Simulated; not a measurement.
# NbAgO3 (Pm-3m): a soft mode frozen in, part 2 of 2

Which phase does NbAgO3 (Pm-3m) fall into along its unstable mode, and how much energy does it gain?

DFT PBEsol, scalar-relativistic, plane waves, PAW; PAW set soft_1.

So far, highest frequency on the path or at a solved wavevector (cm⁻¹): step 2 (response at finite wavevector) 924. Also lowest frequency on the path (cm⁻¹): step 2 -179.

### 4. The mode frozen in, largest atomic shift 0.32 Å

The atoms are moved along the unstable eigenvector, the largest shift by 0.32 Å, with the cell fixed.

The input, input.yaml:

```yaml
crystal:
  lattice:
    - [-3.9502618676, 0.0, 0.0]
    - [0.0, -3.9502618676, -3.9502618676]
    - [0.0, -3.9502618676, 3.9502618676]
  atoms:
    - { symbol: Nb, position: [0.0, 0.5, 0.5] }
    - { symbol: Nb, position: [0.0, 0.0, 0.0] }
    - { symbol: Ag, position: [0.5, 0.0, 0.5] }
    - { symbol: Ag, position: [0.5, 0.5, 0.0] }
    - { symbol: O, position: [0.5, 0.5, 0.5] }
    - { symbol: O, position: [0.5, 0.0, 0.0] }
    - { symbol: O, position: [0.0, 0.2094963561, 0.2905036439] }
    - { symbol: O, position: [0.0, 0.7905036439, 0.7094963561] }
    - { symbol: O, position: [0.0, 0.2905036439, 0.7905036439] }
    - { symbol: O, position: [0.0, 0.7094963561, 0.2094963561] }
kpoints:
  mp_grid: { grid: [8, 6, 6] }
hamiltonian:
  xc: pbesol
  pseudopotentials: { kind: paw, paw: { folder: soft_1 }, xc_functional: pbe }
scf:
  occupations: { method: gaussian, width: 0.02 }
output:
  forces: true
  stress: true
  eigenvalues: true
  write_density: true
  write_potential: true
  elf: true
  volumetric_format: npy
```

Started as:

```sh
dft run input.yaml --threads 4 --pin off --max-ram 10240MiB --backend cpu --events-out ev --progress --plain --runs-dir out
```

Numbers of over 12 decimals in the logs are rounded to 6 here.

Log:

```text
[...]
Crystal: 10 atoms, lattice volume = 123.284 Å³
Basis set: ecut = 420 eV, 2441 PW (Γ), exchange–correlation on 54×80×80 points (8 copies of the dense FFT grid, shifted against one another)
Bands: 60, of which v1, the nominal top of the filled ones, is band 50 counted from 1 (49 counted from 0)
Symmetry: 16 space group operations
[...]
k-points: 50 of 288
[...]
k-point 0: bands = [... 46 lower, 9.5808, 10.4393, 10.4393, 10.5448, 12.2478, 12.2478, 12.3229, 12.8301, ... 6 higher]
  k-point 1: bands = [... 46 lower, 9.7698, 10.4398, 10.4459, 10.5535, 12.4130, 12.4155, 12.6136, 13.1859, ... 6 higher]
  k-point 2: bands = [... 46 lower, 10.1327, 10.4372, 10.4477, 10.5285, 12.8476, 12.8645, 13.1659, 13.9811, ... 6 higher]
  k-point 49: bands = [... 46 lower, 10.2756, 10.2756, 10.7981, 10.7981, 14.4278, 14.4278, 14.7482, 14.7482, ... 6 higher]
[key lines of the parts left out:]
SCF converged after 8 iterations
Free energy (F): -27403.881610 eV
Fermi energy:    11.491875 eV
P = ⅓ Tr σ = -3.4129 GPa (-34.129 kbar)
```

It took 7.5 s on 4 threads of Arm Neoverse V2, shared host; peak memory 0.64 GiB; 29 s of CPU time.

This step gave:

```yaml
pressure: -3.413 GPa
gap_on_the_k_mesh: 1.131 eV
energy_from_the_undistorted_cell: -19.84 meV/atom
```

The energy, extrapolated to zero smearing, is -19.84 meV/atom against the undistorted cell.

The run ends at a pressure of -3.41 GPa, with forces up to 0.14 eV/Å.

### 5. Energy along the mode, all amplitudes (two of the runs are shown above)

An imaginary frequency means negative curvature, so the energy should fall and then rise again as anharmonic terms take over.

Numbers from this step:

```yaml
depth_at_the_lowest_point_sampled: 19.84 meV/atom
largest_atomic_shift_at_that_point: 0.32 Å
```

Table of energy from the parent by largest atomic shift:

```
largest atomic shift (Å)  energy from the parent (meV/atom)
                   0.000                                  0
                   0.040                             -0.493
                   0.080                              -1.93
                   0.140                              -5.60
                   0.220                              -12.2
                   0.320                              -19.8
                   0.450                              -19.7
                   0.600                               12.3
```

Displacement at unit largest shift by atom:

```
atom  x (Å)  y (Å)  z (Å)  size
 Nb1   0.00   0.00   0.00  0.00
 Nb2   0.00   0.00   0.00  0.00
 Ag3   0.00   0.00   0.00  0.00
 Ag4   0.00   0.00   0.00  0.00
  O5   0.00   0.00   0.00  0.00
  O6   0.00   0.00   0.00  0.00
  O7   0.00   0.00   1.00  1.00
  O8   0.00   0.00  -1.00  1.00
  O9   0.00  -1.00   0.00  1.00
 O10   0.00   1.00   0.00  1.00
```

The lowest of the steps tried is at 0.32 Å, 19.8 meV/atom below the parent; the bottom of the well need not coincide with a step.

### 6. Relaxing from the distorted cell

Starting from the lowest point found, all atoms and the cell are let go, so that strain and other modes of the same symmetry can join in.

Edit input.yaml of step 4 so:

```diff
@@ -22,3 +22,3 @@
 scf:
-  occupations: { method: gaussian, width: 0.02 }
+  occupations: { method: fixed }
 output:
@@ -27,5 +27,6 @@
   eigenvalues: true
-  write_density: true
-  write_potential: true
-  elf: true
-  volumetric_format: npy
+relax:
+  adjacent_minimum: "off"
+  f_tol: 0.002
+  max_steps: 120
+  cell: { stress_tol: 0.03 }
```

Log:

```text
[...]
Crystal: 10 atoms, lattice volume = 123.284 Å³
Basis set: ecut = 420 eV, 2441 PW (Γ), exchange–correlation on 54×80×80 points (8 copies of the dense FFT grid, shifted against one another)
Bands: 60, of which v1, the nominal top of the filled ones, is band 50 counted from 1 (49 counted from 0)
Symmetry: 16 space group operations
[...]
k-points: 50 of 288
[...]
SCF iter   1: F=—  HF=-27406.351654 eV  |F-HF|=—  |Δ(HF+E_count)|=         —  Δρ=8.27e-2  dr2=9.86e0  ethr=3.10e-3  ⟨swp⟩=4.0  Hψ=8868  notcnv=0  defer=203
[...]
SCF iter   9: F=-27403.881610 eV  HF=-27403.881610 eV  |F-HF|=2.31e-8  |Δ(HF+E_count)|=   2.21e-7  Δρ=9.56e-6  dr2=8.48e-8  ethr=1.00e-10  ⟨swp⟩=9.1  Hψ=13788  notcnv=0
SCF 1 converged in 9 iterations: F = -27403.881610 eV  dr2 = 8.48e-8
[...]
relax step   1: F+E_penalty+E_count = -27403.88161005 eV  Δ(F+E_penalty+E_count) = +0.000e0 eV  max|allowed force component| = 1.408e-1 eV/Å  Δτ_max = 0.0000 Å  P = -3.413 GPa  Ω = 123.284 Å³  (9 SCF iters, dr2 threshold 1.00e-7 eV, accepted)
Crystal: 10 atoms, lattice volume = 120.338 Å³
Basis set: ecut = 420 eV, 2377 PW (Γ), exchange–correlation on 54×80×80 points (8 copies of the dense FFT grid, shifted against one another)
[...]
iter 1 solved again at ethr=1.55e-5 eV; its pass at ethr=3.10e-3 eV (dr2=1.55e-2 eV) is discarded
[...]
SCF iter   6: F=-27403.948691 eV  HF=-27403.948691 eV  |F-HF|=1.50e-7  |Δ(HF+E_count)|=   4.09e-6  Δρ=2.89e-5  dr2=7.80e-7  ethr=1.00e-9  ⟨swp⟩=9.9  Hψ=15155  notcnv=0
SCF 2 converged in 6 iterations: F = -27403.948691 eV  dr2 = 7.80e-7
relax step   2: F+E_penalty+E_count = -27403.94869119 eV  Δ(F+E_penalty+E_count) = -6.708e-2 eV  max|allowed force component| = 1.752e-1 eV/Å  Δτ_max = 0.0450 Å  P = +0.676 GPa  Ω = 120.338 Å³  energy of the carried Pulay correction = +7.133e-3 eV  (6 SCF iters, dr2 threshold 1.00e-6 eV, accepted)
Crystal: 10 atoms, lattice volume = 119.453 Å³
Basis set: ecut = 420 eV, 2361 PW (Γ), exchange–correlation on 54×80×80 points (8 copies of the dense FFT grid, shifted against one another)
[...]
SCF iter   6: F=-27403.977233 eV  HF=-27403.977233 eV  |F-HF|=4.57e-7  |Δ(HF+E_count)|=   5.31e-7  Δρ=2.82e-5  dr2=8.30e-7  ethr=1.00e-9  ⟨swp⟩=11.2  Hψ=13593  notcnv=0
SCF 3 converged in 6 iterations: F = -27403.977233 eV  dr2 = 8.30e-7
relax step   3: F+E_penalty+E_count = -27403.97723269 eV  Δ(F+E_penalty+E_count) = -2.854e-2 eV  max|allowed force component| = 6.425e-2 eV/Å  Δτ_max = 0.0620 Å  P = +0.769 GPa  Ω = 119.453 Å³  energy of the carried Pulay correction = +9.311e-3 eV  (6 SCF iters, dr2 threshold 1.00e-6 eV, accepted)
[...]
relax step   4: F+E_penalty+E_count = -27403.97937785 eV  Δ(F+E_penalty+E_count) = -2.145e-3 eV  max|allowed force component| = 9.391e-3 eV/Å  Δτ_max = 0.0209 Å  P = +0.024 GPa  Ω = 119.570 Å³  energy of the carried Pulay correction = +9.021e-3 eV  (5 SCF iters, dr2 threshold 1.00e-6 eV, accepted)
[...]
relax step   5: F+E_penalty+E_count = -27403.97937536 eV  Δ(F+E_penalty+E_count) = +2.485e-6 eV  max|allowed force component| = 5.197e-4 eV/Å  Δτ_max = 0.0045 Å  P = +0.001 GPa  Ω = 119.652 Å³  energy of the carried Pulay correction = +8.820e-3 eV  (5 SCF iters, dr2 threshold 8.59e-8 eV, accepted)
[...]
relax step   6: F+E_penalty+E_count = -27403.97240884 eV  Δ(F+E_penalty+E_count) = +6.967e-3 eV  max|allowed force component| = 4.488e-4 eV/Å  Δτ_max = 0.0000 Å  P = -0.114 GPa  Ω = 119.652 Å³  stress off target by 1.32e-1 GPa  SCF on the basis re-selected at this cell (its energy is not comparable with the rows above)  (8 SCF iters)
[...]
relax step   7: F+E_penalty+E_count = -27403.97262573 eV  Δ(F+E_penalty+E_count) = -2.169e-4 eV  max|allowed force component| = 8.857e-5 eV/Å  Δτ_max = 0.0009 Å  P = -0.000 GPa  Ω = 119.576 Å³  energy of the carried Pulay correction = +1.865e-4 eV  (4 SCF iters, dr2 threshold 4.39e-8 eV, accepted)
[...]
SCF iter   6: F=-27403.972418 eV  HF=-27403.972418 eV  |F-HF|=1.82e-11  |Δ(HF+E_count)|=  4.37e-11  Δρ=1.82e-7  dr2=2.20e-11  ethr=1.00e-12  ⟨swp⟩=10.4  Hψ=11927  notcnv=0
SCF 8 converged in 6 iterations: F = -27403.972418 eV  dr2 = 2.20e-11
relax step   8: F+E_penalty+E_count = -27403.97241832 eV  Δ(F+E_penalty+E_count) = +2.074e-4 eV  max|allowed force component| = 7.133e-5 eV/Å  Δτ_max = 0.0000 Å  P = -0.002 GPa  Ω = 119.576 Å³  stress off target by 2.98e-3 GPa  SCF on the basis re-selected at this cell (its energy is not comparable with the rows above)  (6 SCF iters)
[...]
SCF converged after 6 iterations
Free energy (F): -27403.972418 eV
[...]
Internal energy: -27403.972418 eV  (E = F + TS)
E sigma→0 (E₀):  -27403.972418 eV
Fermi energy:    11.753940 eV
[...]
--- Forces (eV/Å), atoms counted from 1 ---
  atom   1  Nb    -0.00000000     0.00000000    -0.00000000
  atom   2  Nb     0.00000000     0.00000000    -0.00000000
  atom   3  Ag     0.00000000     0.00000000     0.00000000
  atom   4  Ag    -0.00000000     0.00000000    -0.00000000
  atom   5  O      0.00000000     0.00000000     0.00000000
  atom   6  O      0.00000000     0.00000000    -0.00000000
  atom   7  O      0.00000000     0.00000000     0.00007133
  atom   8  O      0.00000000    -0.00000000    -0.00007133
  atom   9  O      0.00000000    -0.00007133    -0.00000000
  atom  10  O      0.00000000     0.00007133     0.00000000
  max |Σ_I F_I| component: 4.34e-19 eV/Å
--- Stress (GPa, compression-positive) ---
        0.000061      -0.000000       0.000000
       -0.000000      -0.002984      -0.000000
        0.000000      -0.000000      -0.002984
  P = ⅓ Tr σ = -0.0020 GPa (-0.020 kbar)
--- Band table (eV; the first three rows and the last of 50) ---
  k-point 0: bands = [... 46 lower, 10.2313, 11.0380, 11.1999, 11.1999, 12.8126, 12.8126, 12.9462, 13.7064, ... 6 higher]
  k-point 1: bands = [... 46 lower, 10.4393, 11.1090, 11.2156, 11.2220, 12.9628, 12.9736, 13.2521, 14.0336, ... 6 higher]
  k-point 2: bands = [... 46 lower, 10.8272, 11.2107, 11.2355, 11.2450, 13.3964, 13.3982, 13.8225, 14.5498, ... 6 higher]
  k-point 49: bands = [... 46 lower, 10.8651, 10.8651, 11.4584, 11.4584, 14.8929, 14.8929, 15.2655, 15.2655, ... 6 higher]
--- Relaxed structure (6 steps of the walk, 6 accepted, 2 SCFs on fresh bases) ---
  F+E_penalty+E_count = -27403.97241832 eV   max|allowed force component| = 7.133e-5 eV/Å   (the final SCF, on the basis selected at the relaxed cell)
  cell:  # Å, volume = 119.5756 Å³
    - [-3.952176, 0, 0]
    - [0, -3.889450, -3.889450]
    - [0, -3.889450, 3.889450]
  atoms:
    - { symbol: Nb, position: [0, 0.5, 0.5] }
    - { symbol: Nb, position: [0, 0, 2.1957069355388665e-19] }
    - { symbol: Ag, position: [0.5, 0.0, 0.5] }
    - { symbol: Ag, position: [0.5, 0.5, 0.0] }
    - { symbol: O, position: [0.5, 0.5, 0.5] }
    - { symbol: O, position: [0.5, 0, 2.1957069355388665e-19] }
    - { symbol: O, position: [0, 0.193760, 0.306240] }
    - { symbol: O, position: [0, 0.806240, 0.693760] }
    - { symbol: O, position: [0, 0.306240, 0.806240] }
    - { symbol: O, position: [0, 0.693760, 0.193760] }
```

The job ended after 45 s (4 threads; peak memory 0.66 GiB; 2.9 min of CPU time).

The steps of the relaxation:

```
step  energy less that of the first step (eV)  largest force component (eV/Å)  pressure (GPa)  volume (Å³)
   1                                   0.0000                          0.1408           -3.41       123.28
   2                                  -0.0671                          0.1752            0.68       120.34
   3                                  -0.0956                          0.0643            0.77       119.45
   4                                  -0.0978                          0.0094            0.02       119.57
   5                                  -0.0978                          0.0005            0.00       119.65
  6*                                  -0.0908                          0.0004           -0.11       119.65
   7                                  -0.0910                          0.0001            0.00       119.58
  8*                                  -0.0908                          0.0001            0.00       119.58
```

Relaxation steps marked * repeat the geometry before them on a plane-wave basis chosen anew for their cell, so energy and pressure can jump there.

The run keeps the 16 symmetry operations that it works with, so distortions that break them were not tested.

```
     cell as run  before  after  change
           a (Å)   3.950  3.952  +0.0 %
           b (Å)   5.587  5.501  -1.5 %
           c (Å)   5.587  5.501  -1.5 %
volume (Å³/atom)   12.33  11.96  -3.0 %
```

The atoms that moved most (Å, as changes of fractional coordinates times the final cell):

```
atom     dx      dy      dz  length
  O9  0.000  -0.122   0.000   0.122
 O10  0.000   0.122   0.000   0.122
  O7  0.000   0.000   0.122   0.122
  O8  0.000   0.000  -0.122   0.122
```

Numbers from this step:

```
pressure          : -0.001969 GPa
gap on the k-mesh : 0.8374 eV
volume per atom   : 11.96 Å³
```

The distorted start has space group P4/mbm; the relaxation ends in P4/mbm.

### 7. The new phase in its own primitive cell

The relaxed structure is symmetrised, reduced to its primitive cell and relaxed tightly, as its phonons need.

The input, input.yaml:

```yaml
crystal:
  lattice:
    - [5.5005131329, 0.0, 0.0]
    - [0.0, 5.5005131329, 0.0]
    - [0.0, 0.0, 3.9521761702]
  atoms:
    - { symbol: Nb, position: [0.5, 0.5, 0.0] }
    - { symbol: Nb, position: [0.0, 0.0, 0.0] }
    - { symbol: Ag, position: [0.0, 0.5, 0.5] }
    - { symbol: Ag, position: [0.5, 0.0, 0.5] }
    - { symbol: O, position: [0.5, 0.5, 0.5] }
    - { symbol: O, position: [0.0, 0.0, 0.5] }
    - { symbol: O, position: [0.1937597366, 0.3062402634, 0.0] }
    - { symbol: O, position: [0.8062402634, 0.6937597366, 0.0] }
    - { symbol: O, position: [0.3062402634, 0.8062402634, 0.0] }
    - { symbol: O, position: [0.6937597366, 0.1937597366, 0.0] }
kpoints:
  mp_grid: { grid: [6, 6, 8] }
hamiltonian:
  xc: pbesol
  pseudopotentials: { kind: paw, paw: { folder: soft_1 }, xc_functional: pbe }
scf:
  occupations: { method: fixed }
output:
  forces: true
  stress: true
  eigenvalues: true
relax:
  adjacent_minimum: "off"
  f_tol: 0.001
  max_steps: 60
  cell: { stress_tol: 0.01 }
```

Log:

```text
[...]
Crystal: 10 atoms, lattice volume = 119.576 Å³
Basis set: ecut = 420 eV, 2361 PW (Γ), exchange–correlation on 80×80×54 points (8 copies of the dense FFT grid, shifted against one another)
Bands: 60, of which v1, the nominal top of the filled ones, is band 50 counted from 1 (49 counted from 0)
Symmetry: 16 space group operations
[...]
k-points: 50 of 288
[...]
- { symbol: Nb, position: [0.0, 0.0, 0.0] }
    - { symbol: Ag, position: [0.0, 0.5, 0.5] }
    - { symbol: Ag, position: [0.5, 0.0, 0.5] }
    - { symbol: O, position: [0.5, 0.5, 0.5] }
    - { symbol: O, position: [0.0, 0.0, 0.5] }
    - { symbol: O, position: [0.193760, 0.3062402634, 0.0] }
    - { symbol: O, position: [0.8062402634, 0.6937597366, 0.0] }
    - { symbol: O, position: [0.3062402634, 0.8062402634, 0.0] }
    - { symbol: O, position: [0.6937597366, 0.193760, 0.0] }
[key lines of the parts left out:]
SCF converged after 9 iterations
Free energy (F): -27403.972418 eV
Fermi energy:    11.753940 eV
P = ⅓ Tr σ = -0.0020 GPa (-0.020 kbar)
```

The job ended after 13 s (4 threads; peak memory 0.64 GiB).

Little changed from the start: no atom moved by 0.005 Å and no cell edge by 0.1 %.

Numbers from this step:

* pressure: -0.001972 GPa
* direct gap on mesh: 0.8374 eV

The largest force component left is 0.050 meV/Å and the pressure is -0.002 GPa, within the tolerances set. The cell now holds 11.96 Å³/atom.

### 8. The phases reached

The phases reached along the modes that were followed are set side by side.

Energies are those of the first relaxation, on the mesh of the frozen mode; space group, volume and gap are those of the last relaxation. Phases, by row:

```
                mode frozen in  space group  energy from parent (meV/atom)  volume (Å³/atom)  gap on mesh (eV)  lowest zone-centre optical mode (cm⁻¹)  largest shift (Å)
                        parent        Pm-3m                              0             12.33             1.403                                       –                  –
      q = (0, 0, 0), 179i cm⁻¹         P4mm                          -5.65             12.42             1.435                                   -96.6               0.13
      q = (0, 0, 0), 179i cm⁻¹          R3m                          -6.41             12.42             1.721                                    60.5              0.118
      q = (0, 0, 0), 179i cm⁻¹         Amm2                          -6.65             12.42             1.654                                    51.7               0.13
q = (0, -0.5, -0.5), 162i cm⁻¹       P4/mbm                         -28.92             11.96             0.837                                       –              0.437
```

### 9. Summary of results

```json
{"unstable mode of the parent": "q = (0, -0.5, -0.5), 162i cm⁻¹", "depth at the lowest point sampled": "19.8 meV/atom", "largest atomic shift at that point": "0.32 Å", "space group reached (within 0.01 Å)": "P4/mbm", "energy gained over the parent (first relaxation, on the mesh of the frozen mode)": "28.9 meV/atom", "volume per atom, phase reached": "12.0 Å³", "gap on the k-mesh, phase reached": "0.837 eV"}
```

**Reading.** Along this mode the structure falls into P4/mbm, 28.9 meV/atom below the parent. At the parent's cell the well is 19.84 meV/atom deep on the steps tried, with its lowest point at a shift of 0.32 Å. Relaxing atoms and cell changes the gain by +9.08 meV/atom against the lowest step (energies at zero smearing). The modes of the phase reached were not computed on this path. Of the 4 patterns followed to their end from this parent, this one reaches the lowest energy. Each path keeps the symmetry of its pattern, so a lower phase may lie along a pattern not tried. The PAW files were made for PBE and serve the other functionals too.

[Logs are printed without paths, hosts, clocks, repeated set-up lines and the standing remarks that a program may print on its own settings, such as how far it seeks lower states.]

[Hosts, paths, dates, database ids (printed as entryN), source tags and the programs' standing remarks are cut or masked in the printed files.]
